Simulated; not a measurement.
# CaH2SO (model structure) sheet: optical absorption, part 2 of 2

Wanted: the polarisability per area and the absorbance of a CaH2SO (model structure) sheet. The cell was made here by substitution or stacking, whether or not such a phase is known.

DFT, PBE, plane-wave PAW, default files, scalar-relativistic, independent-particle optical response without local fields.

So far: Set-up; Relaxation.

### 3. Ground state and bands

The self-consistent density comes first; it also tells whether there is a gap, which decides the occupations and the need for a Drude term.

This step: DFT, PBE, plane-wave PAW, default files, scalar-relativistic, ground state.

File input.yaml:

```yaml
crystal:
  lattice:
    - [3.969923911, 0.0, 0.0]
    - [-1.9849619555, 3.438054958, 0.0]
    - [0.0, 0.0, 33.0159741191]
  atoms:
    - { symbol: Ca, position: [0.6666666667, 0.3333333333, 0.2976429779] }
    - { symbol: S, position: [0.0, 0.0, 0.3437894056] }
    - { symbol: O, position: [0.3333333333, 0.6666666667, 0.2668588427] }
    - { symbol: H, position: [0.0, 0.0, 0.3844734574] }
    - { symbol: H, position: [0.3333333333, 0.6666666667, 0.2374587566] }
  periodic: [true, true, false]
kpoints:
  mp_grid: { grid: [8, 8, 1] }
  band_path:
    path:
      - [0.0, 0.0, 0.0]
      - [0.5, 0.0, 0.0]
      - [0.33333333, 0.33333333, 0.0]
      - [0.0, 0.0, 0.0]
    npoints: 20
scf:
  occupations: { method: fermi_dirac, width: 0.05 }
  n_extra_bands: 9
hamiltonian:
  xc: pbe
  pseudopotentials: { kind: paw }
output:
  forces: true
  stress: true
  populations: true
  write_bands: true
```

Command:

```bash
$ dft run input.yaml --threads 4 --pin off --max-ram 8192MiB --backend cpu --events-out ev --progress --plain --runs-dir out
```

Numbers of over 12 decimals in the logs are rounded to 6 here.

Output:

```text
[...]
Crystal: 5 atoms, lattice volume = 450.629 Å³
Basis set: ecut = 420 eV, 8883 PW (Γ), exchange–correlation on 54×54×450 points (8 copies of the dense FFT grid, shifted against one another)
Bands: 21, of which v1, the nominal top of the filled ones, is band 12 counted from 1 (11 counted from 0)
Symmetry: 6 space group operations
[...]
k-points: 10 of 64 (time reversal used)
[...]
SCF iter   1: F=—  HF=-3322.200954 eV  |F-HF|=—  |Δ(HF+E_count)|=         —  Δρ=1.27e-3  dr2=7.19e-2  ethr=1.77e-3  ⟨swp⟩=17.0  Hψ=2104  notcnv=0  defer=8
[...]
SCF iter   8: F=-3322.187288 eV  HF=-3322.187288 eV  |F-HF|=2.15e-8  |Δ(HF+E_count)|=   1.10e-7  Δρ=2.90e-6  dr2=3.67e-8  ethr=4.17e-10  ⟨swp⟩=19.4  Hψ=1551  notcnv=0
SCF 1 converged in 8 iterations: F = -3322.187288 eV  dr2 = 3.67e-8
[...]
NSCF: frozen V_eff on 61 k-points
SCF converged after 8 iterations
Free energy (F): -3322.187288 eV
[...]
Internal energy: -3322.187288 eV  (E = F + TS)
E sigma→0 (E₀):  -3322.187288 eV
Fermi energy:    -3.076001 eV
[...]
--- Forces (eV/Å), atoms counted from 1 ---
  atom   1  Ca     0.00000000     0.00000000     0.00718141
  atom   2  S      0.00000000    -0.00000000    -0.00221592
  atom   3  O     -0.00000000    -0.00000000    -0.00874910
  atom   4  H     -0.00000000    -0.00000000    -0.00285596
  atom   5  H      0.00000000    -0.00000000     0.00686206
  max |Σ_I F_I| component: 2.22e-4 eV/Å
--- 2D stress c σ (N/m, compression-positive) ---
       -0.010480       0.000000       0.000000
        0.000000      -0.010480       0.000000
        0.000000       0.000000       0.000000
  P = ½ c Tr σ = -0.0105 N/m
--- Band table (eV; the first three rows and the last of 10) ---
  k-point 0: bands = [... 8 lower, -6.5026, -6.5026, -4.0646, -4.0646, -2.1463 (-2.1463°), -0.7767, -0.3388, 0.0747, ... 5 higher]
  k-point 1: bands = [... 8 lower, -6.5078, -6.4892, -4.4186, -4.1392, -1.9222 (-1.9222°), -0.5748, -0.2133, 0.2529, ... 5 higher]
  k-point 2: bands = [... 8 lower, -6.5825, -6.4597, -5.0708, -4.3025, -1.3266 (-1.3266°), -0.0535, 0.0796, 0.7547, ... 5 higher]
  k-point 9: bands = [... 8 lower, -6.7943, -6.6408, -5.4830, -5.0128, 0.3288, 0.9463 (0.9463°), 1.0523 (1.0523°), 1.9085 (1.9085°), ... 5 higher]
  ° read free of the cell's end (the report's vacuum.weakly_bound_levels)
--- Löwdin populations: 5 sites ---
  site symbol       q [e]
     0     Ca      8.3600
     1      S      6.7592
     2      O      7.0448
     3      H      0.8317
     4      H      0.6340
  spilling = 0.015426 (of n_electrons = 24.000000)
```

Run time: 4 s. Hardware: 4 threads of AMD EPYC 9R45, shared host; peak memory 0.83 GiB.

Reading the cycles: dr2 is the Hartree energy of the density residual (eV), the measure of convergence; HF is the Harris–Foulkes estimate of the energy, which meets the free energy F at convergence.

Numbers from this step:

* free energy: -3322.1873 eV
* Fermi energy: -3.076 eV
* gap by band count: 1.918 eV
* electrons: 24
* symmetry operations: 6
* gap on the k-mesh: 1.918 eV
* gap on the path: 1.918 eV
* least direct gap on the path: 1.918 eV

There is a gap, 1.92 eV on the path, so no carriers' term is needed. The cell is left with forces up to 0.01 eV/Å after its relaxation.

The electronic bands at the labelled points (eV, zero at the Fermi level; v1 is the highest filled band, c1 the lowest empty one):

| point | v4 | v3 | v2 | v1 | c1 | c2 | c3 | c4 |
| --- | --- | --- | --- | --- | --- | --- | --- | --- |
| Γ | -3.43 | -3.43 | -0.99 | -0.99 | 0.93 | 2.30 | 2.74 | 3.15 |
| halfway | -3.51 | -3.38 | -2.00 | -1.23 | 1.75 | 3.02 | 3.16 | 3.83 |
| M | -3.81 | -3.35 | -2.60 | -1.42 | 3.00 | 3.65 | 3.97 | 4.70 |
| halfway | -3.77 | -3.46 | -2.50 | -1.72 | 3.25 | 3.86 | 4.01 | 4.82 |
| K | -3.66 | -3.65 | -2.35 | -2.04 | 3.46 | 4.09 | 4.26 | 5.12 |
| halfway | -3.53 | -3.40 | -2.11 | -1.39 | 2.00 | 3.16 | 3.40 | 4.08 |
| Γ | -3.43 | -3.43 | -0.99 | -0.99 | 0.93 | 2.30 | 2.74 | 3.15 |

### 4. Spectrum

With the density converged, the vertical transitions are summed over the zone.

This step: DFT, PBE, plane-wave PAW, default files, scalar-relativistic, independent-particle optical response without local fields.

input.yaml, the sections that differ from step 3:

```yaml
kpoints:
  mp_grid: { grid: [8, 8, 1] }
scf:
  occupations: { method: fixed }
output:
  optics:
    e_range: [0, 12]
    de: 0.05
    sigma: 0.1
    nscf_kmesh: { grid: [12, 12, 1] }
    bands: { spectra_wanted_up_to: 12 }
# crystal, hamiltonian: as in step 3
```

Output:

```text
[...]
Crystal: 5 atoms, lattice volume = 450.629 Å³
Basis set: ecut = 420 eV, 8883 PW (Γ)
Bands: 17, of which v1, the nominal top of the filled ones, is band 12 counted from 1 (11 counted from 0)
Symmetry: 6 space group operations
[...]
k-points: 10 of 64 (time reversal used)
[...]
SCF iter   1: F=—  HF=-3322.201537 eV  |F-HF|=—  |Δ(HF+E_count)|=         —  Δρ=1.26e-3  dr2=6.74e-2  ethr=1.77e-3  ⟨swp⟩=8.2  Hψ=1093  notcnv=0  defer=27
[...]
SCF iter  13: F=-3322.187426 eV  HF=-3322.187426 eV  |F-HF|=0.00e0  |Δ(HF+E_count)|=  1.41e-11  Δρ=1.34e-8  dr2=1.13e-12  ethr=1.00e-12  ⟨swp⟩=19.3  Hψ=1313  notcnv=0
SCF 1 converged in 13 iterations: F = -3322.187426 eV  dr2 = 1.13e-12
[...]
output.optics: what the bands over the 68 summed would add to eps1, eps2 and the energy-loss function is held between a lower and an upper bound (8 Lanczos steps). eps1, eps2 and their loss function (loss_summed_bands) are given on every row as the summed bands alone make them. Along an axis, on a row where the two bounds hold the loss function to about 1 % of the greater of itself and 0.5 % of |1/eps|, its cell (loss_completed) is given, with the completed eps1 and eps2 that it is formed of (a cell that is left empty reads nan in the table and null in the record). The two bounds hold it so along every axis on all 241 rows up to 12.000 eV. [rest of the remark cut]
SCF converged after 13 iterations
Free energy (F): -3322.187426 eV
[...]
Internal energy: -3322.187426 eV  (E = F + TS)
E sigma→0 (E₀):  -3322.187426 eV
Fermi energy:    -4.064543 eV
[...]
--- Band table (eV; the first three rows and the last of 10) ---
  k-point 0: bands = [... 8 lower, -6.5025, -6.5025, -4.0645, -4.0645, -2.1442 (-2.1442°), -0.8076, -0.3465, 0.0560, ... 1 higher]
  k-point 1: bands = [... 8 lower, -6.5077, -6.4891, -4.4185, -4.1391, -1.9201 (-1.9201°), -0.6056, -0.2194, 0.2324, ... 1 higher]
  k-point 2: bands = [... 8 lower, -6.5824, -6.4596, -5.0707, -4.3025, -1.3245 (-1.3245°), -0.0620, 0.0536, 0.7391, ... 1 higher]
  k-point 9: bands = [... 8 lower, -6.7943, -6.6407, -5.4829, -5.0127, 0.3290, 0.9473 (0.9473°), 1.0535 (1.0535°), 1.9089, ... 1 higher]
  ° read free of the cell's end (the report's vacuum.weakly_bound_levels)
```

Wall time 19 s (4 threads); peak memory 1.4 GiB.

Numbers from this step:

```
static polarisability along x                         : 1.096 Å
onset (0.5 % absorbance, or the direct gap if higher) : 4.162 eV
strongest absorbance peak                             : 11.09 eV
peak absorbance                                       : 10.61 %
least direct gap on the mesh                          : 1.920 eV
bands summed                                          : 68
spectra valid up to                                   : 16.63 eV
program's estimate of the k-sum error in Im epsilon   : 0.09 %
electrons in the f-sum                                : 14.42
```

The absorbance of the free sheet, E ∥ x or y by photon energy; read off at these points:

| photon energy (eV) | absorbance of the free sheet, E ∥ x or y (%) |
| --- | --- |
| 1.500 | 0 |
| 1.750 | 0.00242 |
| 2.000 | 0.250 |
| 2.250 | 0.176 |
| 2.500 | 0.112 |
| 2.750 | 0.0806 |
| 3.000 | 0.0665 |
| 3.250 | 0.0762 |
| 3.500 | 0.0853 |
| 3.750 | 0.0958 |
| 4.000 | 0.190 |
| 4.250 | 0.843 |
| 4.500 | 4.23 |
| 4.750 | 3.54 |
| 5.000 | 3.60 |
| 5.250 | 4.04 |
| 5.500 | 5.54 |
| 5.550 | 5.57 |
| 5.750 | 4.96 |
| 6.000 | 3.68 |
| 6.250 | 4.88 |
| 6.500 | 5.16 |
| 6.750 | 4.28 |
| 7.000 | 6.35 |
| 7.250 | 7.87 |
| 7.300 | 8.35 |
| 7.500 | 6.42 |
| 7.750 | 4.68 |
| 8.000 | 5.68 |
| 8.100 | 6.03 |
| 8.250 | 5.66 |
| 8.500 | 5.36 |
| 8.750 | 7.73 |
| 9.000 | 9.95 |
| 9.150 | 10.4 |
| 9.250 | 9.90 |
| 9.500 | 6.94 |
| 9.750 | 6.07 |
| 10.000 | 5.94 |
| 10.250 | 5.06 |
| 10.500 | 4.93 |
| 10.750 | 5.70 |
| 11.000 | 9.28 |
| 11.100 | 10.6 |
| 11.250 | 10.1 |
| 11.500 | 7.54 |
| 11.750 | 4.87 |
| 12.000 | 5.03 |

The Im polarisability per area, E ∥ x or y has structure finer than the step of the table below, so its rows give means over 0.5 eV, whole bins alone (the curve runs from 0 to 12 eV). Peaks (eV: height): 4.45: 1.57, 5.50: 1.68, 6.15: 1.37, 7.30: 1.96, 8.10: 1.25, 9.15: 2.00, 11.10: 1.68.

Table of Im polarisability per area, E ∥ x or y by photon energy; means over each step:

photon energy (eV), Im polarisability per area, E ∥ x or y (Å) and a bar:
```
      1.5       0.00 
      2.0       0.12 ##
      2.5       0.08 #
      3.0       0.04 #
      3.5       0.04 #
      4.0       0.11 ##
      4.5       1.17 ##################
      5.0       1.20 ###################
      5.5       1.52 ########################
      6.0       1.19 ###################
      6.5       1.24 ####################
      7.0       1.44 #######################
      7.5       1.51 ########################
      8.0       1.12 ##################
      8.5       1.15 ##################
      9.0       1.90 ##############################
      9.5       1.34 #####################
     10.0       1.00 ################
     10.5       0.79 ############
     11.0       1.33 #####################
     11.5       1.16 ##################
```

Table of Re polarisability per area, E ∥ x or y by photon energy:

| photon energy (eV) | Re polarisability per area, E ∥ x or y (Å) |
| --- | --- |
| 0.0 | 1.10 |
| 0.5 | 1.10 |
| 1.0 | 1.13 |
| 1.5 | 1.18 |
| 2.0 | 1.26 |
| 2.5 | 1.18 |
| 3.0 | 1.30 |
| 3.5 | 1.47 |
| 4.0 | 1.88 |
| 4.5 | 1.83 |
| 5.0 | 1.50 |
| 5.5 | 1.24 |
| 6.0 | 1.06 |
| 6.5 | 0.734 |
| 7.0 | 1.13 |
| 7.5 | 0.0941 |
| 8.0 | 0.565 |
| 8.5 | 0.696 |
| 9.0 | 0.322 |
| 9.5 | -0.578 |
| 10.0 | -0.282 |
| 10.5 | 0.0688 |
| 11.0 | 0.376 |
| 11.5 | -0.828 |
| 12.0 | -0.607 |

### 5. Static response with local fields

A static field by perturbation theory: the induced potential is included, and the Born charges come with it.

This step: DFT, PBE, plane-wave PAW, default files, scalar-relativistic, static field response by perturbation theory with local fields.

Changes to input.yaml since step 4:

```diff
@@ -19,8 +19,2 @@
   pseudopotentials: { kind: paw }
-output:
-  optics:
-    e_range: [0, 12]
-    de: 0.05
-    sigma: 0.1
-    nscf_kmesh: { grid: [12, 12, 1] }
-    bands: { spectra_wanted_up_to: 12 }
+dielectric: {}
```

Output:

```text
[...]
Crystal: 5 atoms, lattice volume = 450.629 Å³
Basis set: ecut = 420 eV, 8883 PW (Γ), exchange–correlation on 54×54×450 points (8 copies of the dense FFT grid, shifted against one another)
Bands: 17, of which v1, the nominal top of the filled ones, is band 12 counted from 1 (11 counted from 0)
Symmetry: 6 space group operations
k-points: 21 of 64 (irreducible under 2 space group operations, time reversal used)
[...]
SCF iter   1: F=—  HF=-3322.201358 eV  |F-HF|=—  |Δ(HF+E_count)|=         —  Δρ=1.26e-3  dr2=6.73e-2  ethr=1.77e-3  ⟨swp⟩=8.4  Hψ=2331  notcnv=0  defer=58
[...]
SCF iter  11: F=-3322.187288 eV  HF=-3322.187288 eV  |F-HF|=6.82e-12  |Δ(HF+E_count)|=  9.55e-12  Δρ=9.53e-8  dr2=9.92e-11  ethr=1.00e-12  ⟨swp⟩=18.5  Hψ=3436  notcnv=0
SCF 1 converged in 11 iterations: F = -3322.187288 eV  dr2 = 9.92e-11
[...]
DFPT response loops at Γ: preconditioner auto → none (the input reference at scf.mixing.eps_inf says where Resta's filter doesn't serve); β = 0.50; Broyden in place of MSR1
── the response to a field inside a basis, on 8×8×1 k-points: an SCF that follows is theirs, and a resumed run solves both again ──
Bands: 13, of which v1, the nominal top of the filled ones, is band 12 counted from 1 (11 counted from 0)
k-points: 20 of 64 (irreducible under 2 space group operations, time reversal used)
[...]
Eigensolver: Dense (20 Hₖ)
SCF iter   1: F=—  HF=-3322.186386 eV  |F-HF|=—  |Δ(HF+E_count)|=         —  Δρ=1.02e-4  dr2=1.14e-5  ethr=1.00e-1
[...]
SCF iter   4: F=-3322.186391 eV  HF=-3322.186391 eV  |F-HF|=1.50e-9  |Δ(HF+E_count)|=   1.57e-8  Δρ=3.26e-6  dr2=2.52e-8  ethr=6.39e-9
SCF 1 converged in 4 iterations: F = -3322.186391 eV  dr2 = 2.52e-8
[...]
SCF converged after 11 iterations
Free energy (F): -3322.187288 eV
[...]
Internal energy: -3322.187288 eV  (E = F + TS)
E sigma→0 (E₀):  -3322.187288 eV
Fermi energy:    -4.064599 eV
[...]
--- Band table (eV; the first three rows and the last of 21) ---
  k-point 0: bands = [... 8 lower, -6.5026, -6.5026, -4.0646, -4.0646, -2.1458 (-2.1458°), -0.7767, -0.3390, 0.0743, ... 1 higher]
  k-point 1: bands = [... 8 lower, -6.5078, -6.4892, -4.4186, -4.1392, -1.9217 (-1.9217°), -0.5748, -0.2134, 0.2524, ... 1 higher]
  k-point 2: bands = [... 8 lower, -6.5825, -6.4596, -5.0708, -4.3025, -1.3261 (-1.3261°), -0.0532, 0.0792, 0.7542, ... 1 higher]
  k-point 20: bands = [... 8 lower, -6.7561, -6.5745, -5.4756, -4.8482, 0.0803 (0.0803°), 0.2952 (0.2952°), 1.1518 (1.1517°), 1.6110, ... 1 higher]
  ° read free of the cell's end (the report's vacuum.weakly_bound_levels)
--- Dielectric response (ions clamped): 3 representative field directions + reference, inside a basis on a mesh of 64 k-points (Σ response iterations 18) ---
  ε∞ (high-frequency dielectric tensor):
        1.381006     0.000000     0.000000
        0.000000     1.381006     0.000000
        0.000000     0.000000     1.120009
  α∞ (the layer's polarisability for a field applied outside it; Å, Gaussian; ε∞ is over the cell's 33.016 Å):
        1.001028     0.000000     0.000000
        0.000000     1.001028     0.000000
        0.000000     0.000000     0.315303
  Born effective charges Z* (e; rows j = field, columns β = displacement):
    site 0:
         2.39913   -0.00000    0.00000
         0.00000    2.39913    0.00000
         0.00000   -0.00000    0.63753
    site 1:
        -1.17405   -0.00000   -0.00000
        -0.00000   -1.17405   -0.00000
        -0.00000    0.00000   -0.30096
    site 2:
        -1.54353    0.00000   -0.00000
         0.00000   -1.54353   -0.00000
        -0.00000   -0.00000   -0.37230
    site 3:
         0.05817   -0.00000   -0.00000
         0.00000    0.05817    0.00000
        -0.00000    0.00000    0.04573
    site 4:
         0.26027   -0.00000    0.00000
         0.00000    0.26027    0.00000
         0.00000    0.00000   -0.01000
  Z* charge neutrality: 1.386e-3 e pre-enforcement
  solved inside a basis spanned on kpoints, on 8×8×1 k-points, its susceptibility summed on 12×12×1: ε∞ is read to err by 2.0e-3, Z* by 1.1e-2 e (field_mesh: kpoints solves on kpoints); Z* is corrected for what the basis lacks
```

It took 19 s on 4 threads; peak memory 1.3 GiB.

This step gave:

- static polarisability along x: 1.001 Å

Polarisability per area with local fields (Å):

```
1.00 0.00 0.00
0.00 1.00 0.00
0.00 0.00 0.32
```

Diagonal elements. Born, by row:

| atom | Z*xx (e) | Z*yy (e) | Z*zz (e) |
| --- | --- | --- | --- |
| Ca1 | 2.399 | 2.399 | 0.638 |
| S2 | -1.174 | -1.174 | -0.301 |
| O3 | -1.544 | -1.544 | -0.372 |
| H4 | 0.058 | 0.058 | 0.046 |
| H5 | 0.26 | 0.26 | -0.01 |

The principal values of the polarisability per area with local fields are 0.32, 1.00 and 1.00 Å.

### 6. Outcome

```json
{
 "gap on the path": "1.92 eV",
 "least direct gap on the path": "1.92 eV",
 "static polarisability along x": "1.10 Å",
 "onset (0.5 % absorbance, or the direct gap if higher)": "4.16 eV",
 "strongest absorbance peak": "11.1 eV",
 "peak absorbance": "10.6 %",
 "static polarisability along x (static response with local fields)": "1.00 Å"
}
```

**Reading.** At this level (PBE, independent particles) the CaH2SO sheet has a static in-plane polarisability of 1.10 Å (1.00 Å with local fields) and absorbs 0.2 % of green light at normal incidence. The gap on the path is direct, 1.92 eV. The absorbance passes 0.5 % only at 4.16 eV, 2.24 eV above the least direct gap: the lowest transitions are weak or forbidden for this polarisation, or few states take part. In the base run the highest peak of the absorbance is 10.6 % of normally incident light, at 11.09 eV (E ∥ x, up to 12 eV). With local fields and the functional's kernel the static response is 1.00 against 1.10 for independent particles (-9 %). In the base spectrum excitons and phonon-assisted transitions are missing, and so are local fields; PBE gaps are as a rule too small, which pulls the onset down and the polarisability up. In the base run ε includes the program's bounded estimate of what the bands above those summed add. In the base run the cell is 33.0 Å high, and the in-plane polarisability is (ε − 1) times that height over 4π; a run in another cell uses its own height.

[Logs are printed without paths, hosts, clocks, repeated set-up lines and the standing remarks that a program may print on its own settings, such as how far it seeks lower states.]

[Hosts, paths, dates, database ids (printed as entryN), source tags and the programs' standing remarks are cut or masked in the printed files.]
